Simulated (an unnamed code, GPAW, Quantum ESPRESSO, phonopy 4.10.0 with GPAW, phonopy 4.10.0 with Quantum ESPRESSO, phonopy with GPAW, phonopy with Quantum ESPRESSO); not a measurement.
# ScAl3 (Pm-3m): what a setting does to phonons from forces

Aim: how the phonons of ScAl3 (Pm-3m) from displaced cells move with one setting.

Main program and level: Quantum ESPRESSO 7.5; DFT LDA, plane waves, GBRV ultrasoft pseudopotentials (first level).

## 1. Starting point

The structure is cubic, space group Pm-3m (No. 221). The conventional cell has a = 4.088 Å, b = 4.088 Å, c = 4.088 Å, α = 90.00°, β = 90.00°, γ = 90.00°. Sc has 12 Al at 2.89 Å nearest. Al has 4 Sc at 2.89 Å and 8 Al at 2.89 Å nearest. Farther neighbours are not listed.

## 2. A probe with smearing

A cheap run with smearing and empty bands tells whether the crystal has a gap, which sets the smearing width and the k meshes later on.

This step: DFT LDA, scalar-relativistic, plane waves, PAW; PAW set soft_1 (unnamed code).

input.yaml

```yaml
crystal:
  lattice:
    - [4.08780657, 0.0, 0.0]
    - [0.0, 4.08780657, 0.0]
    - [0.0, 0.0, 4.08780657]
  atoms:
    - { symbol: Sc, position: [0.0, 0.0, 0.0] }
    - { symbol: Al, position: [0.5, 0.0, 0.5] }
    - { symbol: Al, position: [0.0, 0.5, 0.5] }
    - { symbol: Al, position: [0.5, 0.5, 0.0] }
kpoints:
  mp_grid: { grid: [4, 4, 4] }
hamiltonian:
  xc: lda
  pseudopotentials: { kind: paw, paw: { folder: soft_1 }, xc_functional: pbe }
scf:
  occupations: { method: gaussian, width: 0.1 }
output:
  forces: true
  stress: true
  eigenvalues: true
```

Command:

```sh
> dft run input.yaml --threads 2 --pin off --max-ram 5120MiB --backend cpu --events-out ev --progress --plain --runs-dir out
```

Numbers of over 12 decimals in the logs are rounded to 6 here.

What it wrote:

```text
Engine: dft, aarch64-unknown-linux-gnu
Pseudopotentials: kind: paw
Pseudopotential: Sc, paw, valence charge 11, recommended cutoff 420 eV (normal), soft_1/Sc.paw
Pseudopotential: Al, paw, valence charge 3, recommended cutoff 420 eV (normal), soft_1/Al.paw
Functional definition: SPW92
  exchange = slater_x
  correlation = pw_c
Crystal: 4 atoms, lattice volume = 68.308 Å³
Basis set: ecut = 420 eV, 1357 PW (Γ)
Bands: 14, of which v1, the nominal top of the filled ones, is band 10 counted from 1 (9 counted from 0)
Symmetry: 48 space group operations
Space group: Pm-3m (ITA 221), of the structure as read, at distance tolerance 4.1e-5 Å
k-points: 10 of 64
Non-local potential: Sc, projectors of the file, l = 0: 3, l = 1: 2, l = 2: 3, l = 3: 1
Non-local potential: Al, projectors of the file, l = 0: 2, l = 1: 2, l = 2: 1
PAW form: soft (Blöchl's): semilocal exchange-correlation on the pseudo side does not see the compensation charge
[...]
E_smearing   = -0.025535  (= −TS)
  E_closure    = 0.000000  (closes the sum)
  Σ components = -3629.486711   (vs F -3629.486711, Δ=0.00e0)
--- Forces (eV/Å), atoms counted from 1 ---
  atom   1  Sc    -0.00000000    -0.00000000     0.00000000
  atom   2  Al    -0.00000000    -0.00000000     0.00000000
  atom   3  Al     0.00000000    -0.00000000     0.00000000
  atom   4  Al     0.00000000    -0.00000000     0.00000000
  max |Σ_I F_I| component: 8.38e-31 eV/Å
--- Stress (GPa, compression-positive) ---
       -3.431564      -0.000000       0.000000
       -0.000000      -3.431564       0.000000
        0.000000       0.000000      -3.431564
  P = ⅓ Tr σ = -3.4316 GPa (-34.316 kbar)
--- Band table (eV; the first three rows and the last of 10) ---
  k-point 0: bands = [... 6 lower, 6.3181, 7.1897, 7.1897, 7.1897, 10.2213, 10.2213, 10.2213, 10.2550]
  k-point 1: bands = [... 6 lower, 6.7554, 7.2320, 7.2320, 8.6357, 10.0280, 10.0280, 10.3752, 11.2986]
  k-point 2: bands = [... 6 lower, 7.2574, 7.2574, 7.4847, 9.7271, 9.9866, 9.9866, 10.3669, 10.5469]
  k-point 9: bands = [... 6 lower, 4.1531, 4.5557, 6.0657, 6.0657, 6.0657, 9.8973, 11.4863, 11.4863]
[key lines of the parts left out:]
SCF converged after 7 iterations
Free energy (F): -3629.486711 eV
Fermi energy:    8.972089 eV
```

Elapsed: 0.46 s, on 2 threads of Arm Neoverse V2, shared host; peak memory 0.27 GiB.

Worked out from the results:

```yaml
pressure: -3.432 GPa
volume_per_atom: 17.08 Å³
gap_on_the_k_mesh: 0 eV
```

No gap opens on this mesh, so smearing is kept; the start stands at -3.4 GPa.

## 3. Relaxing the cell, Quantum ESPRESSO LDA

A level has its own equilibrium cell, which is sought here; levels that aren't relaxed below take the first one's cell. Plane waves with GBRV ultrasoft potentials: the basis doesn't move with the atoms and converges with the cutoff.

This step: DFT LDA, plane waves, GBRV ultrasoft pseudopotentials (Quantum ESPRESSO 7.5).

relax.py

```python
import os
import numpy as np
from ase.io import read, write
from ase.calculators.espresso import Espresso, EspressoProfile
from ase.constraints import FixSymmetry
from ase.optimize import BFGS
from ase.filters import FrechetCellFilter

def calculator(label):
    return Espresso(profile=EspressoProfile(command='mpirun -n 2 pw.x -nk 2', pseudo_dir=os.path.abspath('pseudo')), directory=label,
                    pseudopotentials={'Sc': 'Sc.upf', 'Al': 'Al.upf'}, kpts=(10, 10, 10),
                    input_data=dict(ecutwfc=54.0, ecutrho=324.0, occupations='smearing', smearing='fd', degauss=0.00735, conv_thr=1e-10,
                                    mixing_beta=0.7, electron_maxstep=200, tprnfor=True, tstress=True))

atoms = read('POSCAR')
atoms.set_constraint(FixSymmetry(atoms, symprec=1e-3))
atoms.calc = calculator('relax')
opt = BFGS(FrechetCellFilter(atoms), trajectory='relax.traj')
if not opt.run(fmax=0.002, steps=80):
    raise RuntimeError('relaxation not converged')
print('cell', atoms.cell.cellpar().round(4), 'volume per atom', round(atoms.get_volume() / len(atoms), 4))
```

POSCAR

```
Sc Al
 1.0000000000000000
     4.0878065699999997    0.0000000000000000    0.0000000000000000
     0.0000000000000000    4.0878065699999997    0.0000000000000000
     0.0000000000000000    0.0000000000000000    4.0878065699999997
 Sc  Al 
   1   3
Direct
  0.0000000000000000  0.0000000000000000  0.0000000000000000
  0.5000000000000000  0.0000000000000000  0.5000000000000000
  0.0000000000000000  0.5000000000000000  0.5000000000000000
  0.5000000000000000  0.5000000000000000  0.0000000000000000
```

Command:

```sh
> python relax.py
```

What it wrote:

```text
[clock times left out]
Step          Energy          fmax
BFGS:    0    -1556.327066        0.398538
BFGS:    1    -1556.333528        0.360400
BFGS:    2    -1556.360966        0.021233
BFGS:    3    -1556.361071        0.000631
cell [ 4.0305  4.0305  4.0305 90.     90.     90.    ] volume per atom 16.3684
```

The steps of the relaxation:

| step | energy less that of the first step (eV) | volume (Å³) |
| --- | --- | --- |
| 1 | 0.0000 | 68.31 |
| 2 | -0.0065 | 68.02 |
| 3 | -0.0339 | 65.33 |
| 4 | -0.0340 | 65.47 |

| conventional cell, symmetrised | before | after | change |
| --- | --- | --- | --- |
| a (Å) | 4.088 | 4.030 | -1.4 % |
| b (Å) | 4.088 | 4.030 | -1.4 % |
| c (Å) | 4.088 | 4.030 | -1.4 % |
| volume (Å³/atom) | 17.08 | 16.37 | -4.1 % |

Final coordinates:

```
CELL_PARAMETERS angstrom
4.03047 0.00000 0.00000
0.00000 4.03047 0.00000
0.00000 0.00000 4.03047
ATOMIC_POSITIONS crystal
Sc 0.00000 0.00000 0.00000
Al 0.50000 0.00000 0.50000
Al 0.00000 0.50000 0.50000
Al 0.50000 0.50000 0.00000
```

Worked out from the results:

```yaml
volume_per_atom: 16.37 Å³
```

The cutoff is raised for this step, since the stress converges more slowly than the forces and a low one would shrink the cell.

## 4. Forces on displaced atoms, Quantum ESPRESSO LDA (own cell)

At the zone centre all cells move alike, so single atoms of the unit cell are moved, by 0.02 Å along the few directions that symmetry leaves unlike. A plane-wave run of another program serves as the yardstick of the series.

forces.py

```python
import os
import numpy as np
from ase.io import read, write
from ase.calculators.espresso import Espresso, EspressoProfile
from glob import glob

def calculator(label):
    return Espresso(profile=EspressoProfile(command='mpirun -n 2 pw.x -nk 2', pseudo_dir=os.path.abspath('pseudo')), directory=label,
                    pseudopotentials={'Sc': 'Sc.upf', 'Al': 'Al.upf'}, kpts=(10, 10, 10),
                    input_data=dict(ecutwfc=40.0, ecutrho=240.0, occupations='smearing', smearing='fd', degauss=0.00735, conv_thr=1e-10,
                                    mixing_beta=0.7, electron_maxstep=200, tprnfor=True, tstress=False))

forces = []
for name in sorted(glob('POSCAR-*')):
    atoms = read(name, format='vasp')
    atoms.calc = calculator(name.replace('POSCAR', 'disp'))
    forces.append(atoms.get_forces())
    print(name, 'energy', round(atoms.get_potential_energy(), 6), 'eV  largest force', round(float(abs(forces[-1]).max()), 5), 'eV/A', flush=True)
np.save('forces.npy', np.array(forces))
```

POSCAR

```
Sc Al
 1.0000000000000000
     4.0304699000000008    0.0000000000000000    0.0000000000000000
     0.0000000000000000    4.0304699000000008    0.0000000000000000
     0.0000000000000000    0.0000000000000000    4.0304699000000008
 Sc  Al 
   1   3
Direct
  0.0000000000000000  0.0000000000000000  0.0000000000000000
  0.5000000000000000  0.0000000000000000  0.5000000000000000
  0.0000000000000000  0.5000000000000000  0.5000000000000000
  0.5000000000000000  0.5000000000000000  0.0000000000000000
```

displace.py

```python
import phonopy
from phonopy.interface.calculator import read_crystal_structure, write_supercells_with_displacements

cell, info = read_crystal_structure('POSCAR', interface_mode='vasp')
ph = phonopy.Phonopy(cell, supercell_matrix=[1, 1, 1], primitive_matrix='P')
ph.generate_displacements(distance=0.02)
write_supercells_with_displacements('vasp', ph.supercell, ph.supercells_with_displacements)
ph.save('phonopy_disp.yaml')
print(len(ph.supercells_with_displacements), 'displaced supercells of', len(ph.supercell), 'atoms')
```

Command:

```sh
> python displace.py
> python forces.py
```

What it wrote:

```text
POSCAR-001 energy -1556.355594 eV  largest force 0.20388 eV/A
POSCAR-002 energy -1556.356479 eV  largest force 0.09435 eV/A
```

The largest force components lie between 0.094 and 0.20 eV/Å. The forces are taken at 40 Ry, well under the cutoff of the relaxation, so they carry a larger basis error.

## 5. From forces to phonons, Quantum ESPRESSO LDA (own cell)

Forces over shifts give the constants, symmetry fills in the rest, and the drift of the forces is removed so that the acoustic modes vanish at Γ.

phonons.py

```python
import numpy as np
import phonopy

ph = phonopy.load('phonopy_disp.yaml', produce_fc=False, is_nac=False)
f = np.load('forces.npy')
ph.forces = f - f.mean(axis=1, keepdims=True)
ph.produce_force_constants()
ph.symmetrize_force_constants()
ph.run_qpoints([[0, 0, 0]])
print('THz', np.round(ph.qpoints.frequencies[0], 3))
ph.set_irreps([0, 0, 0], degeneracy_tolerance=0.05)
ph.show_irreps()
```

Command:

```sh
> python phonons.py
```

What it wrote:

```text
THz [-0.     0.     0.     7.401  7.401  7.401  7.843  7.843  7.843 10.29
 10.29  10.29 ]

-------------------------------
  Irreducible representations
-------------------------------
q-point: [0. 0. 0.]
Point group: m-3m
Point group at q-point: m-3m

Original rotation matrices:

     1         2         3         4         5         6
 --------  --------  --------  --------  --------  --------
  1  0  0  -1  0  0   0 -1  0   0  1  0  -1  0  0   1  0  0
  0  1  0   0 -1  0   1  0  0  -1  0  0   0 -1  0   0  1  0
  0  0  1   0  0 -1   0  0  1   0  0 -1   0  0  1   0  0 -1

     7         8         9        10        11        12
 --------  --------  --------  --------  --------  --------
  0  1  0   0 -1  0   1  0  0  -1  0  0   0 -1  0   0  1  0
 -1  0  0   1  0  0   0 -1  0   0  1  0  -1  0  0   1  0  0
  0  0  1   0  0 -1   0  0 -1   0  0  1   0  0 -1   0  0  1

    13        14        15        16        17        18
 --------  --------  --------  --------  --------  --------
 -1  0  0   1  0  0   0  1  0   0 -1  0   0  0  1   0  0 -1
  0  1  0   0 -1  0   1  0  0  -1  0  0   1  0  0  -1  0  0
  0  0 -1   0  0  1   0  0 -1   0  0  1   0  1  0   0 -1  0

    19        20        21        22        23        24
 --------  --------  --------  --------  --------  --------
  0  0  1   0  0 -1   0  0  1   0  0 -1   0  0  1   0  0 -1
  0 -1  0   0  1  0  -1  0  0   1  0  0   0  1  0   0 -1  0
  1  0  0  -1  0  0   0 -1  0   0  1  0  -1  0  0   1  0  0

    25        26        27        28        29        30
 --------  --------  --------  --------  --------  --------
  0  0 -1   0  0  1   0  0 -1   0  0  1   0  0 -1   0  0  1
  1  0  0  -1  0  0   0 -1  0   0  1  0  -1  0  0   1  0  0
  0 -1  0   0  1  0  -1  0  0   1  0  0   0  1  0   0 -1  0

    31        32        33        34        35        36
 --------  --------  --------  --------  --------  --------
  0  0 -1   0  0  1   0  1  0   0 -1  0   1  0  0  -1  0  0
[...]
37        38        39        40        41        42
 --------  --------  --------  --------  --------  --------
[...]
43        44        45        46        47        48
 --------  --------  --------  --------  --------  --------
[...]
Transformation matrix:

 1.000  0.000  0.000
 0.000  1.000  0.000
 0.000  0.000  1.000

Rotation matrices after transformation matrix:

     E         i        C4        S4       C4^2       sgh
 --------  --------  --------  --------  --------  --------
[...]
C4        S4       C4^2       sgh       C2        sgd
 --------  --------  --------  --------  --------  --------
[...]
C4^2       sgh       C2        sgd       C3        S6
 --------  --------  --------  --------  --------  --------
[...]
C2        sgd       C3        S6        C4        S4
 --------  --------  --------  --------  --------  --------
[...]
C3        S6        C2        sgd       C3        S6
 --------  --------  --------  --------  --------  --------
[...]
C4        S4        C3        S6        C4        S4
 --------  --------  --------  --------  --------  --------
[...]
0  1  0   0 -1  0   0  0  1   0  0 -1   0  0  1   0  0 -1
  1  0  0  -1  0  0   1  0  0  -1  0  0   0 -1  0   0  1  0

    C3        S6        C2        sgd       C3        S6
 --------  --------  --------  --------  --------  --------
  0 -1  0   0  1  0  -1  0  0   1  0  0   0 -1  0   0  1  0
  0  0  1   0  0 -1   0  0  1   0  0 -1   0  0 -1   0  0  1
 -1  0  0   1  0  0   0  1  0   0 -1  0   1  0  0  -1  0  0

    C2        sgd       C3        S6        C4        S4
 --------  --------  --------  --------  --------  --------
 -1  0  0   1  0  0   0  1  0   0 -1  0   1  0  0  -1  0  0
  0  0 -1   0  0  1   0  0 -1   0  0  1   0  0 -1   0  0  1
  0 -1  0   0  1  0  -1  0  0   1  0  0   0  1  0   0 -1  0

Character table:

  1 (  -0.000): T1u
    ( 3,   0.0) ( 3, 180.0) ( 1,   0.0) ( 1, 180.0) ( 1, 180.0) ( 1,   0.0)
    ( 1,   0.0) ( 1, 180.0) ( 1, 180.0) ( 1,   0.0) ( 1, 180.0) ( 1,   0.0)
    ( 1, 180.0) ( 1,   0.0) ( 1, 180.0) ( 1,   0.0) ( 0,   0.0) ( 0,   0.0)
    ( 1, 180.0) ( 1,   0.0) ( 0,   0.0) ( 0,   0.0) ( 1,   0.0) ( 1, 180.0)
    ( 0,   0.0) ( 0,   0.0) ( 1, 180.0) ( 1,   0.0) ( 0,   0.0) ( 0,   0.0)
    ( 1,   0.0) ( 1, 180.0) ( 0,   0.0) ( 0,   0.0) ( 1,   0.0) ( 1, 180.0)
    ( 0,   0.0) ( 0,   0.0) ( 1, 180.0) ( 1,   0.0) ( 0,   0.0) ( 0,   0.0)
    ( 1, 180.0) ( 1,   0.0) ( 0,   0.0) ( 0,   0.0) ( 1,   0.0) ( 1, 180.0)

  4 (   7.401): T1u
    ( 3,   0.0) ( 3, 180.0) ( 1,   0.0) ( 1, 180.0) ( 1, 180.0) ( 1,   0.0)
    ( 1,   0.0) ( 1, 180.0) ( 1, 180.0) ( 1,   0.0) ( 1, 180.0) ( 1,   0.0)
    ( 1, 180.0) ( 1,   0.0) ( 1, 180.0) ( 1,   0.0) ( 0,   0.0) ( 0,   0.0)
    ( 1, 180.0) ( 1,   0.0) ( 0,   0.0) ( 0,   0.0) ( 1,   0.0) ( 1, 180.0)
    ( 0,   0.0) ( 0,   0.0) ( 1, 180.0) ( 1,   0.0) ( 0,   0.0) ( 0,   0.0)
    ( 1,   0.0) ( 1, 180.0) ( 0,   0.0) ( 0,   0.0) ( 1,   0.0) ( 1, 180.0)
    ( 0,   0.0) ( 0,   0.0) ( 1, 180.0) ( 1,   0.0) ( 0,   0.0) ( 0,   0.0)
    ( 1, 180.0) ( 1,   0.0) ( 0,   0.0) ( 0,   0.0) ( 1,   0.0) ( 1, 180.0)

  7 (   7.843): T2u
[...]
10 (  10.290): T1u
    ( 3,   0.0) ( 3, 180.0) ( 1,   0.0) ( 1, 180.0) ( 1, 180.0) ( 1,   0.0)
    ( 1,   0.0) ( 1, 180.0) ( 1, 180.0) ( 1,   0.0) ( 1, 180.0) ( 1,   0.0)
    ( 1, 180.0) ( 1,   0.0) ( 1, 180.0) ( 1,   0.0) ( 0,   0.0) ( 0,   0.0)
    ( 1, 180.0) ( 1,   0.0) ( 0,   0.0) ( 0,   0.0) ( 1,   0.0) ( 1, 180.0)
    ( 0,   0.0) ( 0,   0.0) ( 1, 180.0) ( 1,   0.0) ( 0,   0.0) ( 0,   0.0)
    ( 1,   0.0) ( 1, 180.0) ( 0,   0.0) ( 0,   0.0) ( 1,   0.0) ( 1, 180.0)
    ( 0,   0.0) ( 0,   0.0) ( 1, 180.0) ( 1,   0.0) ( 0,   0.0) ( 0,   0.0)
    ( 1, 180.0) ( 1,   0.0) ( 0,   0.0) ( 0,   0.0) ( 1,   0.0) ( 1, 180.0)
```

Worked out from the results:

```
highest optical zone-centre mode (no LO-TO term) : 343.2 cm⁻¹
lowest optical zone-centre mode                  : 246.9 cm⁻¹
```

No LO-TO term; unit eigenvectors of the mass-weighted matrix. The modes at Γ (shares of kinetic energy by element, %):

| mode | frequency (cm⁻¹) | symmetry | Sc % | Al % |
| --- | --- | --- | --- | --- |
| 1 | 0.0 | T1u | 36 | 64 |
| 2 | 0.0 | T1u | 36 | 64 |
| 3 | 0.0 | T1u | 36 | 64 |
| 4 | 246.9 | T1u | 25 | 75 |
| 5 | 246.9 | T1u | 25 | 75 |
| 6 | 246.9 | T1u | 25 | 75 |
| 7 | 261.6 | T2u | 0 | 100 |
| 8 | 261.6 | T2u | 0 | 100 |
| 9 | 261.6 | T2u | 0 | 100 |
| 10 | 343.2 | T1u | 40 | 60 |
| 11 | 343.2 | T1u | 40 | 60 |
| 12 | 343.2 | T1u | 40 | 60 |

Displacements in mode 6 (246.9 cm⁻¹), the largest set to 1:
```
Sc1  0.00 -0.21 -0.45
Al2  0.00  0.47 -0.12
Al3  0.00 -0.06 -0.12
Al4  0.00 -0.06  1.00
```

Displacements in mode 8 (261.6 cm⁻¹), the largest set to 1:
```
Sc1  0.00  0.00  0.00
Al2 -0.01  0.00 -1.00
Al3  0.00 -0.91  1.00
Al4  0.01  0.91  0.00
```

The lowest optical mode at Γ lies at 247 cm⁻¹.

## 6. Forces on displaced atoms, shift 0.02 Å

A small shift can drown in the noise of the forces and a large one picks up anharmonic terms, so the shift is scanned. Plane waves don't move with the atoms and converge with the cutoff; the PAW setups add fixed atomic parts.

This step: DFT LDA, scalar-relativistic, plane waves, GPAW PAW setups (GPAW 26.7.0).

forces.py

```python
import os
import numpy as np
from ase.io import read, write
from gpaw import GPAW, PW, FermiDirac
from glob import glob
from ase.parallel import parprint, world

def calculator(label):
    return GPAW(mode=PW(600), xc='LDA', kpts={'size': (10, 10, 10), 'gamma': True}, occupations=FermiDirac(0.1),
                convergence={'forces': 1e-4, 'density': 1e-7}, maxiter=200, txt=label + '.txt')

forces = []
for name in sorted(glob('POSCAR-*')):
    atoms = read(name, format='vasp')
    atoms.calc = calculator(name.replace('POSCAR', 'disp'))
    forces.append(atoms.get_forces())
    parprint(name, 'energy', round(atoms.get_potential_energy(), 6), 'eV  largest force', round(float(abs(forces[-1]).max()), 5), 'eV/A', flush=True)
if world.rank == 0:
    np.save('forces.npy', np.array(forces))
```

POSCAR is that of step 4.

displace.py is that of step 4.

Command:

```sh
> python displace.py
> mpirun -n 2 gpaw python forces.py
```

What it wrote:

```text
POSCAR-001 energy -19.73638 eV  largest force 0.20373 eV/A
POSCAR-002 energy -19.737236 eV  largest force 0.09476 eV/A
```

The largest force components lie between 0.095 and 0.20 eV/Å.

## 7. Force constants by phonopy, shift 0.02 Å

phonons.py is that of step 5.

Command:

```sh
> python phonons.py
```

What it wrote:

```text
THz [-0.    -0.    -0.     7.441  7.441  7.441  7.866  7.866  7.866 10.296
 10.296 10.296]

-------------------------------
  Irreducible representations
-------------------------------
q-point: [0. 0. 0.]
Point group: m-3m
Point group at q-point: m-3m

Original rotation matrices:

     1         2         3         4         5         6
 --------  --------  --------  --------  --------  --------
  1  0  0  -1  0  0   0 -1  0   0  1  0  -1  0  0   1  0  0
  0  1  0   0 -1  0   1  0  0  -1  0  0   0 -1  0   0  1  0
  0  0  1   0  0 -1   0  0  1   0  0 -1   0  0  1   0  0 -1

     7         8         9        10        11        12
 --------  --------  --------  --------  --------  --------
[...]
13        14        15        16        17        18
 --------  --------  --------  --------  --------  --------
[...]
37        38        39        40        41        42
[...]
43        44        45        46        47        48
[...]
Transformation matrix:

 1.000  0.000  0.000
 0.000  1.000  0.000
 0.000  0.000  1.000
[...]
C4^2       sgh       C2        sgd       C3        S6
[...]
C2        sgd       C3        S6        C4        S4
[...]
C3        S6        C2        sgd       C3        S6
[...]
C4        S4        C3        S6        C4        S4
[...]
C3        S6        C2        sgd       C3        S6
 --------  --------  --------  --------  --------  --------
[...]
C2        sgd       C3        S6        C4        S4
 --------  --------  --------  --------  --------  --------
[...]
0  0 -1   0  0  1   0  0 -1   0  0  1   0  0 -1   0  0  1
  0 -1  0   0  1  0  -1  0  0   1  0  0   0  1  0   0 -1  0

Character table:

  1 (  -0.000): T1u
    ( 3,   0.0) ( 3, 180.0) ( 1,   0.0) ( 1, 180.0) ( 1, 180.0) ( 1,   0.0)
    ( 1,   0.0) ( 1, 180.0) ( 1, 180.0) ( 1,   0.0) ( 1, 180.0) ( 1,   0.0)
    ( 1, 180.0) ( 1,   0.0) ( 1, 180.0) ( 1,   0.0) ( 0,   0.0) ( 0,   0.0)
[...]
4 (   7.441): T1u
[...]
7 (   7.866): T2u
[...]
10 (  10.296): T1u
[...]
( 0,   0.0) ( 0,   0.0) ( 1, 180.0) ( 1,   0.0) ( 0,   0.0) ( 0,   0.0)
    ( 1, 180.0) ( 1,   0.0) ( 0,   0.0) ( 0,   0.0) ( 1,   0.0) ( 1, 180.0)
```

The highest optical mode goes from 343.2 cm⁻¹ in the first run to 343.4 cm⁻¹ in the same cell.

(Part 1 of 3 ends here.)

[Host names and launcher messages were left out of these logs when they were recorded.]

[Logs are printed without paths, hosts, clocks, repeated set-up lines and the standing remarks that a program may print on its own settings, such as how far it seeks lower states.]

[Hosts, paths, dates, database ids (printed as entryN), source tags and the programs' standing remarks are cut or masked in the printed files.]
